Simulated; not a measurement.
# Ta2O5: deformation potentials from strained cells

What does a small strain do to the gap and valleys of Ta2O5? The cell was relaxed beforehand at this level; its volume lies 4.3 % under that of the starting entry.

Main program and level: unnamed code; DFT PBEsol, scalar-relativistic, plane waves, PAW; PAW set soft_1.

### Step 1. The starting structure

It takes space group C2/m (No. 12, monoclinic). Conventional cell: a = 8.564 Å, b = 6.699 Å, c = 5.830 Å, α = 90.00°, β = 131.38°, γ = 90.00°. Nearest to Ta lie 5 O at 1.85 to 2.07 Å. Nearest to O lie 2 Ta at 1.91 Å. Nearest to O lie 2 Ta at 1.90 Å. Nearest to O lie 2 Ta at 1.85 to 2.07 Å. Farther neighbours and most contacts between anions are not listed.

As a file:

```cif
data_structure
_symmetry_space_group_name_H-M 'P 1'
_symmetry_Int_Tables_number 1
_cell_length_a 5.4364
_cell_length_b 5.4364
_cell_length_c 5.8298
_cell_angle_alpha 121.377
_cell_angle_beta 121.377
_cell_angle_gamma 76.069
_cell_volume 125.48
loop_
_atom_site_label
_atom_site_type_symbol
_atom_site_fract_x
_atom_site_fract_y
_atom_site_fract_z
_atom_site_occupancy
Ta1 Ta 0.23452 0.20340 0.11923 1
Ta2 Ta 0.79660 0.76548 0.88077 1
O3 O 0.51567 0.48433 0.50000 1
O4 O 0.51550 0.98442 0.99988 1
O5 O 0.92515 0.89403 0.72166 1
O6 O 0.10597 0.07485 0.27834 1
O7 O 0.01558 0.48450 0.00012 1
```

### Step 2. Tight relaxation

The runs that follow take small differences, which need a base closer to rest than an ordinary relaxation gives.

Contents of input.yaml:

```yaml
crystal:
  lattice:
    - [4.2808910003, -3.3495811676, 0.0949886987]
    - [4.2808910003, 3.3495811676, 0.0949886987]
    - [-3.9498564957, 0.0, 4.2878130745]
  atoms:
    - { symbol: Ta, position: [0.2345224817, 0.2033982403, 0.1192270176] }
    - { symbol: Ta, position: [0.7966017597, 0.7654775183, 0.8807729824] }
    - { symbol: O, position: [0.5156742795, 0.4843257205, 0.5] }
    - { symbol: O, position: [0.5155034576, 0.9844165785, 0.9998807464] }
    - { symbol: O, position: [0.9251457581, 0.8940331581, 0.721663457] }
    - { symbol: O, position: [0.1059668419, 0.0748542419, 0.278336543] }
    - { symbol: O, position: [0.0155834215, 0.4844965424, 0.0001192536] }
kpoints:
  mp_grid: { grid: [4, 4, 4] }
hamiltonian:
  xc: pbesol
  pseudopotentials: { kind: paw, paw: { folder: soft_1 }, xc_functional: pbe }
scf:
  occupations: { method: fixed }
output:
  forces: true
  stress: true
  eigenvalues: true
basis:
  ecutwfc: 600.0
relax:
  adjacent_minimum: "off"
  f_tol: 0.001
  max_steps: 60
  cell: { stress_tol: 0.01 }
```

Started as:

```
$ dft run input.yaml --threads 4 --pin off --max-ram 16384MiB --backend cpu --events-out ev --progress --plain --runs-dir out
```

Numbers of over 12 decimals in the logs are rounded to 6 here.

The program printed:

```text
Engine: dft, aarch64-unknown-linux-gnu
Pseudopotentials: kind: paw
Pseudopotential: Ta, paw, valence charge 13, recommended cutoff 420 eV (normal), soft_1/Ta.paw
Pseudopotential: O, paw, valence charge 6, recommended cutoff 420 eV (normal), soft_1/O.paw
Functional definition: PBEsol
  exchange = pbesol_x
  correlation = pbesol_c
Crystal: 7 atoms, lattice volume = 125.481 Å³
[...]
atoms:
    - { symbol: Ta, position: [0.234522, 0.2033982403, 0.119227] }
    - { symbol: Ta, position: [0.796602, 0.7654775183, 0.8807729824] }
    - { symbol: O, position: [0.5156742795, 0.4843257205, 0.5] }
    - { symbol: O, position: [0.5155034576, 0.9844165785, 0.9998807464] }
    - { symbol: O, position: [0.925146, 0.8940331581, 0.721663] }
    - { symbol: O, position: [0.105967, 0.074854, 0.278337] }
    - { symbol: O, position: [0.015583, 0.484497, 0.000119254] }
[key lines of the parts left out:]
SCF converged after 7 iterations
Free energy (F): -22425.608302 eV
Fermi energy:    3.281452 eV
P = ⅓ Tr σ = -0.0022 GPa (-0.022 kbar)
```

Run time: 9.5 s. Hardware: 4 threads of Arm Neoverse V1, shared host; peak memory 0.56 GiB.

Little changed from the start: no atom moved by 0.005 Å and no cell edge by 0.1 %.

A gap read on the k-mesh alone can miss the band edges.

Numbers from this step:

```yaml
free_energy: -22425.6083 eV
pressure: -0.002218 GPa
energy_per_atom: -3203.6583 eV
volume_per_atom: 17.93 Å³/atom
vbm_k: 0, 0, 0
cbm_k: -0.5, -0.5, -0.5
gap_on_the_ground_state_mesh: 3.237 eV
direct_gap_on_the_ground_state_mesh: 3.391 eV
```

### Step 3. Curvature at the band edges

The curvature is taken from levels at small steps around each extremum, in 13 directions and at two step lengths.

input.yaml, the sections that differ from step 2:

```yaml
scf:
  occupations: { method: gaussian, width: 0.01 }
  n_extra_bands: 13
output:
  eigenvalues: true
  eigenstates:
    kpoints:
      - [-0.5, -0.5, -0.5]
      - [-0.4945494, -0.4945494, -0.505029113]
      - [-0.504264819, -0.495735181, -0.5]
      - [-0.499879057, -0.499879057, -0.494540587]
      - [-0.499161527, -0.493130161, -0.50355612]
      - [-0.493130161, -0.499161527, -0.50355612]
      - [-0.496060324, -0.496060324, -0.499695732]
      - [-0.496231364, -0.496231364, -0.507416508]
      [... 151 more points cut here ...]
checkpoint:
  read: start.run
  write: ck
  compress: false
  write_wavefunctions: false
  write_every: 100000
# crystal, kpoints, hamiltonian, basis: as in step 2
# relax: removed
```

The program printed:

```text
Warning: checkpoint.read: basis.xc_grid differs: saved 2, current 1 (points along each axis for each point of the dense box; where the key is left out runs that use forces, runs that use the stress, dielectric runs by a finite field, finite-displacement phonons, runs of phonons.displacement_patterns under a GGA or a meta-GGA, phonons by method: dfpt, dielectric runs by the response, runs on support functions, runs on [...]
[...]
--- Band table (eV; the first three rows and the last of 24) ---
  k-point 0: bands = [... 24 lower, 2.4144, 2.5845, 3.1241, 3.2815, 6.8447, 6.9922, 8.3056, 8.5050, ... 9 higher]
  k-point 1: bands = [... 24 lower, 2.3076, 2.4634, 2.7609, 2.8612, 7.1852, 7.4410, 8.3709, 8.6489, ... 9 higher]
  k-point 2: bands = [... 24 lower, 2.2207, 2.3165, 2.6105, 2.7186, 7.3627, 8.0529, 8.2614, 8.6683, ... 9 higher]
  k-point 23: bands = [... 24 lower, 2.1719, 2.7788, 3.0126, 3.1276, 6.5182, 7.4333, 8.5856, 8.8312, ... 9 higher]
[key lines of the parts left out:]
SCF converged after 2 iterations
Free energy (F): -22425.608541 eV
Fermi energy:    4.899838 eV
```

The job ended after 32 s (4 threads; peak memory 0.94 GiB; 2.1 min of CPU time).

This step gave:

```yaml
free_energy: -22425.6085 eV
energy_per_atom: -3203.6584 eV
gap: 3.237 eV
least_direct_gap_at_the_extrema: 3.391 eV
```

Principal masses from central differences at 0.008 and 0.03 1/Å; none where several bands meet, where no mass tensor could be fitted or where the gap at the point is too small for a parabola. Band extrema:

| band | point | k1 | k2 | k3 | valleys in the zone | degeneracy | E - E_VBM (eV) | direct gap there (eV) | m1 (m_e) | m2 (m_e) | m3 (m_e) | DOS mass of one valley (m_e) | conductivity mass (m_e) | non-parabolicity (1/eV) |
| --- | --- | --- | --- | --- | --- | --- | --- | --- | --- | --- | --- | --- | --- | --- |
| conduction | M_2 | -0.5 | -0.5 | -0.5 | 1 | 1 | 3.237 | 3.391 | 0.527 | 0.682 | 1.34 | 0.783 | 0.729 | - |
| valence | Γ | 0 | 0 | 0 | 1 | 1 | 0 | 3.563 | 0.794 | 1.6 | 2.01 | 1.37 | 1.26 | - |
| valence | M_2 | -0.5 | -0.5 | -0.5 | 1 | 1 | -0.1538 | 3.391 | 0.717 | 3.13 | 5.34 | 2.29 | 1.58 | - |

The refined gap is 3.237 eV, within a few meV of the value on the ground-state mesh. Spin–orbit coupling is left out, and with these heavy atoms it can move the edges and change the masses.

### Step 4. Strained cell: uniform, +0.5 %

Uniform scaling of the cell gives the volume potentials and the stiffness against it.

The cell differs from the one that the last finished run ended in (a 5.436 → 5.464 Å, b 5.436 → 5.464 Å, c 5.830 → 5.859 Å).

Contents of input.yaml:

```yaml
crystal:
  lattice:
    - [4.3022954553, -3.3663290734, 0.0954636422]
    - [4.3022954553, 3.3663290734, 0.0954636422]
    - [-3.9696057782, 0.0, 4.3092521399]
  atoms:
    - { symbol: Ta, position: [0.2345224817, 0.2033982403, 0.1192270176] }
    - { symbol: Ta, position: [0.7966017597, 0.7654775183, 0.8807729824] }
    - { symbol: O, position: [0.5156742795, 0.4843257205, 0.5] }
    - { symbol: O, position: [0.5155034576, 0.9844165785, 0.9998807464] }
    - { symbol: O, position: [0.9251457581, 0.8940331581, 0.721663457] }
    - { symbol: O, position: [0.1059668419, 0.0748542419, 0.278336543] }
    - { symbol: O, position: [0.0155834215, 0.4844965424, 0.0001192536] }
kpoints:
  mp_grid: { grid: [4, 4, 4] }
hamiltonian:
  xc: pbesol
  pseudopotentials: { kind: paw, paw: { folder: soft_1 }, xc_functional: pbe }
scf:
  occupations: { method: gaussian, width: 0.01 }
  n_extra_bands: 8
output:
  forces: true
  stress: true
  eigenvalues: true
  eigenstates: { kpoints: [[0.5, 0.5, 0.5], [0.0, 0.0, 0.0]] }
  write_potential: true
  volumetric_format: npy
basis:
  ecutwfc: 600.0
relax:
  adjacent_minimum: "off"
  f_tol: 0.002
  max_steps: 30
```

The program printed:

```text
[...]
atoms:
    - { symbol: Ta, position: [0.234960, 0.203818, 0.119230] }
    - { symbol: Ta, position: [0.796182, 0.765040, 0.880770] }
    - { symbol: O, position: [0.515574, 0.484426, 0.5] }
    - { symbol: O, position: [0.515569, 0.984429, 0.999996] }
    - { symbol: O, position: [0.925196, 0.894054, 0.724065] }
    - { symbol: O, position: [0.105946, 0.074804, 0.275935] }
    - { symbol: O, position: [0.015571, 0.484431, 4.131449561054282e-6] }
[key lines of the parts left out:]
SCF converged after 4 iterations
Free energy (F): -22425.598345 eV
Fermi energy:    4.730853 eV
P = ⅓ Tr σ = -1.6634 GPa (-16.634 kbar)
```

It took 24 s on 4 threads; peak memory 0.58 GiB; 90 s of CPU time.

Step by step:

| step | energy less that of the first step (eV) | largest force component (eV/Å) |
| --- | --- | --- |
| 1 | 0.0000 | 0.2671 |
| 2 | -0.0030 | 0.1835 |
| 3 | -0.0044 | 0.0498 |
| 4 | -0.0045 | 0.0071 |
| 5 | -0.0045 | 0.0044 |
| 6 | -0.0045 | 0.0001 |

The run keeps the 2 symmetry operations that it works with, so distortions that break them were not tested.

The atoms that moved most (Å):

| atom | dx | dy | dz | length |
| --- | --- | --- | --- | --- |
| O6 | 0.009 | 0.000 | -0.010 | 0.014 |
| O5 | -0.009 | 0.000 | 0.010 | 0.014 |

The relaxed structure:

```xyz
7
Lattice="4.3023 -3.3663 0.0955 4.3023 3.3663 0.0955 -3.9696 0.0000 4.3093" Properties=species:S:1:pos:R:3 pbc="T T T"
Ta    1.4145   -0.1048    0.5557
Ta    3.2205   -0.1048    3.9445
O     2.3175   -0.1049    2.2501
O     2.4838    1.5783    4.4524
O     4.9527   -0.1048    3.2939
O    -0.3177   -0.1048    1.2063
O     2.1511    1.5783    0.0477
```

From the run's Fermi level; bands 1 to 28 are filled. Levels at the listed points:

| k1 | k2 | k3 | band 26 (eV) | band 27 (eV) | band 28 (eV) | band 29 (eV) | band 30 (eV) | band 31 (eV) |
| --- | --- | --- | --- | --- | --- | --- | --- | --- |
| 0.5 | 0.5 | 0.5 | -2.094 | -1.874 | -1.753 | 1.603 | 2.469 | 3.692 |
| 0 | 0 | 0 | -2.289 | -1.73 | -1.603 | 1.907 | 2.094 | 3.428 |

The pressure is -1.66 GPa.

From the first step to the last the energy fell by 0.005 eV, and the largest move was 0.014 Å (O6 and 1 other atom alike).

### Step 5. Strained cell: uniform, -0.5 %

The opposite sign, so that central differences cancel the even orders.

The cell differs from the one that the last finished run ended in (a 5.464 → 5.409 Å, b 5.464 → 5.409 Å, c 5.859 → 5.801 Å).

input.yaml, as its differences from that of step 4:

```diff
@@ -2,5 +2,5 @@
   lattice:
-    - [4.3022954553, -3.3663290734, 0.0954636422]
-    - [4.3022954553, 3.3663290734, 0.0954636422]
-    - [-3.9696057782, 0.0, 4.3092521399]
+    - [4.2594865453, -3.3328332618, 0.0945137552]
+    - [4.2594865453, 3.3328332618, 0.0945137552]
+    - [-3.9301072132, 0.0, 4.2663740091]
   atoms:
```

The program printed:

```text
[...]
Crystal: 7 atoms, lattice volume = 123.608 Å³
Basis set: ecut = 600 eV, 4125 PW (Γ), exchange–correlation on 90×90×96 points (8 copies of the dense FFT grid, shifted against one another)
Bands: 36, of which v1, the nominal top of the filled ones, is band 28 counted from 1 (27 counted from 0)
Symmetry: 2 space group operations
[...]
atoms:
    - { symbol: Ta, position: [0.234106, 0.202977, 0.119269] }
    - { symbol: Ta, position: [0.797023, 0.765894, 0.880731] }
    - { symbol: O, position: [0.515643, 0.484357, 0.5] }
    - { symbol: O, position: [0.515525, 0.984420, 0.999920] }
    - { symbol: O, position: [0.925051, 0.893929, 0.719152] }
    - { symbol: O, position: [0.106071, 0.074949, 0.280848] }
    - { symbol: O, position: [0.015580, 0.484475, 7.980729698256299e-5] }
[key lines of the parts left out:]
SCF converged after 2 iterations
Free energy (F): -22425.598163 eV
Fermi energy:    5.071124 eV
P = ⅓ Tr σ = 1.7577 GPa (17.577 kbar)
```

The job ended after 26 s (4 threads; peak memory 0.57 GiB; 99 s of CPU time).

The steps of the relaxation:

| step | energy less that of the first step (eV) | largest force component (eV/Å) |
| --- | --- | --- |
| 1 | 0.0000 | 0.2812 |
| 2 | -0.0035 | 0.1822 |
| 3 | -0.0047 | 0.0427 |
| 4 | -0.0048 | 0.0197 |
| 5 | -0.0048 | 0.0079 |
| 6 | -0.0048 | 0.0002 |
| 7 | -0.0048 | 0.0003 |

The run keeps the 2 symmetry operations that it works with, so distortions that break them were not tested.

The atoms that moved most (Å):

| atom | dx | dy | dz | length |
| --- | --- | --- | --- | --- |
| O6 | -0.009 | 0.000 | 0.011 | 0.014 |
| O5 | 0.009 | 0.000 | -0.011 | 0.014 |

The relaxed structure:

```xyz
7
Lattice="4.2595 -3.3328 0.0945 4.2595 3.3328 0.0945 -3.9301 0.0000 4.2664" Properties=species:S:1:pos:R:3 pbc="T T T"
Ta    1.3930   -0.1037    0.5502
Ta    3.1959   -0.1037    3.9052
O     2.2944   -0.1043    2.2277
O     2.4592    1.5628    4.4078
O     4.9216   -0.1037    3.2401
O    -0.3327   -0.1037    1.2153
O     2.1297    1.5628    0.0476
```

From the run's Fermi level; bands 1 to 28 are filled. Levels at the listed points:

| k1 | k2 | k3 | band 26 (eV) | band 27 (eV) | band 28 (eV) | band 29 (eV) | band 30 (eV) | band 31 (eV) |
| --- | --- | --- | --- | --- | --- | --- | --- | --- |
| 0.5 | 0.5 | 0.5 | -2.148 | -1.899 | -1.791 | 1.633 | 2.601 | 3.679 |
| 0 | 0 | 0 | -2.341 | -1.818 | -1.633 | 1.984 | 2.088 | 3.385 |

The pressure is 1.76 GPa.

From the first step to the last the energy fell by 0.005 eV, and the largest move was 0.014 Å (O6 and 1 other atom alike).

### Step 6. Strained cell: along x, +0.5 %

A stretch along x gives the potentials and stresses for that axis.

The cell differs from the one that the last finished run ended in (a 5.409 → 5.453 Å, b 5.409 → 5.453 Å, c 5.801 → 5.843 Å, γ 76.1 → 75.8°).

input.yaml, as its differences from that of step 5:

```diff
@@ -2,5 +2,5 @@
   lattice:
-    - [4.2594865453, -3.3328332618, 0.0945137552]
-    - [4.2594865453, 3.3328332618, 0.0945137552]
-    - [-3.9301072132, 0.0, 4.2663740091]
+    - [4.3022954553, -3.3495811676, 0.0949886987]
+    - [4.3022954553, 3.3495811676, 0.0949886987]
+    - [-3.9696057782, 0.0, 4.2878130745]
   atoms:
```

The program printed:

```text
[...]
Crystal: 7 atoms, lattice volume = 126.108 Å³
Basis set: ecut = 600 eV, 4201 PW (Γ), exchange–correlation on 90×90×96 points (8 copies of the dense FFT grid, shifted against one another)
Bands: 36, of which v1, the nominal top of the filled ones, is band 28 counted from 1 (27 counted from 0)
Symmetry: 2 space group operations
[...]
atoms:
    - { symbol: Ta, position: [0.234347, 0.203205, 0.119283] }
    - { symbol: Ta, position: [0.796795, 0.765653, 0.880717] }
    - { symbol: O, position: [0.515574, 0.484426, 0.500000] }
    - { symbol: O, position: [0.515569, 0.984430, 0.999997] }
    - { symbol: O, position: [0.924758, 0.893616, 0.722062] }
    - { symbol: O, position: [0.106384, 0.075242, 0.277938] }
    - { symbol: O, position: [0.015570, 0.484431, 3.4807920330486714e-6] }
[key lines of the parts left out:]
SCF converged after 4 iterations
Free energy (F): -22425.606629 eV
Fermi energy:    4.844494 eV
P = ⅓ Tr σ = -0.6114 GPa (-6.114 kbar)
```

It took 24 s on 4 threads; peak memory 0.58 GiB; 91 s of CPU time.

The steps of the relaxation:

| step | energy less that of the first step (eV) | largest force component (eV/Å) |
| --- | --- | --- |
| 1 | 0.0000 | 0.2299 |
| 2 | -0.0013 | 0.0398 |
| 3 | -0.0014 | 0.0134 |
| 4 | -0.0014 | 0.0066 |
| 5 | -0.0014 | 0.0021 |
| 6 | -0.0014 | 0.0000 |

Forces are held to the 2 operations that the run works with; a distortion that breaks them can't arise in this run.

Final coordinates:

```
Ta O
1.0
     4.30230   -3.34958    0.09499
     4.30230    3.34958    0.09499
    -3.96961    0.00000    4.28781
Ta O
2 5
Direct
  0.23435 0.20320 0.11928
  0.79680 0.76565 0.88072
  0.51557 0.48443 0.50000
  0.51557 0.98443 0.00000
  0.92476 0.89362 0.72206
  0.10638 0.07524 0.27794
  0.01557 0.48443 0.00000
```

From the run's Fermi level; bands 1 to 28 are filled. Levels at the listed points:

| k1 | k2 | k3 | band 26 (eV) | band 27 (eV) | band 28 (eV) | band 29 (eV) | band 30 (eV) | band 31 (eV) |
| --- | --- | --- | --- | --- | --- | --- | --- | --- |
| 0.5 | 0.5 | 0.5 | -2.111 | -1.879 | -1.762 | 1.61 | 2.506 | 3.693 |
| 0 | 0 | 0 | -2.302 | -1.762 | -1.61 | 1.93 | 2.087 | 3.431 |

The relaxation ends 0.2 meV an atom lower, with a largest force component of 3.1e-5 eV/Å.

### Step 7. Strained cell: along x, -0.5 %

The opposite sign, so that central differences cancel the even orders.

The cell differs from the one that the last finished run ended in (a 5.453 → 5.420 Å, b 5.453 → 5.420 Å, c 5.843 → 5.816 Å, α 121.5 → 121.2°, β 121.5 → 121.2°, γ 75.8 → 76.3°).

input.yaml, as its differences from that of step 6:

```diff
@@ -2,5 +2,5 @@
   lattice:
-    - [4.3022954553, -3.3495811676, 0.0949886987]
-    - [4.3022954553, 3.3495811676, 0.0949886987]
-    - [-3.9696057782, 0.0, 4.2878130745]
+    - [4.2594865453, -3.3495811676, 0.0949886987]
+    - [4.2594865453, 3.3495811676, 0.0949886987]
+    - [-3.9301072132, 0.0, 4.2878130745]
   atoms:
```

The program printed:

```text
[...]
Crystal: 7 atoms, lattice volume = 124.854 Å³
Basis set: ecut = 600 eV, 4165 PW (Γ), exchange–correlation on 90×90×96 points (8 copies of the dense FFT grid, shifted against one another)
Bands: 36, of which v1, the nominal top of the filled ones, is band 28 counted from 1 (27 counted from 0)
Symmetry: 2 space group operations
[...]
atoms:
    - { symbol: Ta, position: [0.234722, 0.203580, 0.119173] }
    - { symbol: Ta, position: [0.796420, 0.765278, 0.880827] }
    - { symbol: O, position: [0.515577, 0.484423, 0.500000] }
    - { symbol: O, position: [0.515568, 0.984429, 0.999993] }
    - { symbol: O, position: [0.925562, 0.894421, 0.721253] }
    - { symbol: O, position: [0.105579, 0.074438, 0.278747] }
    - { symbol: O, position: [0.015571, 0.484432, 6.55953021662381e-6] }
[key lines of the parts left out:]
SCF converged after 4 iterations
Free energy (F): -22425.606648 eV
Fermi energy:    4.955680 eV
P = ⅓ Tr σ = 0.6163 GPa (6.163 kbar)
```

Elapsed: 24 s, on 4 threads; peak memory 0.57 GiB; 90 s of CPU time.

The steps of the relaxation:

| step | energy less that of the first step (eV) | largest force component (eV/Å) |
| --- | --- | --- |
| 1 | 0.0000 | 0.2422 |
| 2 | -0.0014 | 0.0419 |
| 3 | -0.0015 | 0.0129 |
| 4 | -0.0015 | 0.0065 |
| 5 | -0.0015 | 0.0023 |
| 6 | -0.0015 | 0.0000 |

The run keeps the 2 symmetry operations that it works with, so distortions that break them were not tested.

The relaxed structure:

```xyz
7
Lattice="4.2595 -3.3496 0.0950 4.2595 3.3496 0.0950 -3.9301 0.0000 4.2878" Properties=species:S:1:pos:R:3 pbc="T T T"
Ta    1.3986   -0.1043    0.5526
Ta    3.1903   -0.1043    3.9252
O     2.2944   -0.1044    2.2389
O     2.4591    1.5705    4.4303
O     4.9176   -0.1043    3.2655
O    -0.3287   -0.1043    1.2123
O     2.1297    1.5705    0.0475
```

From the run's Fermi level; bands 1 to 28 are filled. Levels at the listed points:

| k1 | k2 | k3 | band 26 (eV) | band 27 (eV) | band 28 (eV) | band 29 (eV) | band 30 (eV) | band 31 (eV) |
| --- | --- | --- | --- | --- | --- | --- | --- | --- |
| 0.5 | 0.5 | 0.5 | -2.131 | -1.895 | -1.782 | 1.627 | 2.561 | 3.678 |
| 0 | 0 | 0 | -2.328 | -1.788 | -1.627 | 1.96 | 2.097 | 3.381 |

The relaxation ends 0.2 meV an atom lower, with a largest force component of 4.5e-5 eV/Å.

(Continued in part 2 of 2.)

[Launcher and loader lines and one remark on files are left out of these logs.]

[Logs are printed without paths, hosts, clocks, repeated set-up lines and the standing remarks that a program may print on its own settings, such as how far it seeks lower states.]

[Hosts, paths, dates, database ids (printed as entryN), source tags and the programs' standing remarks are cut or masked in the printed files.]
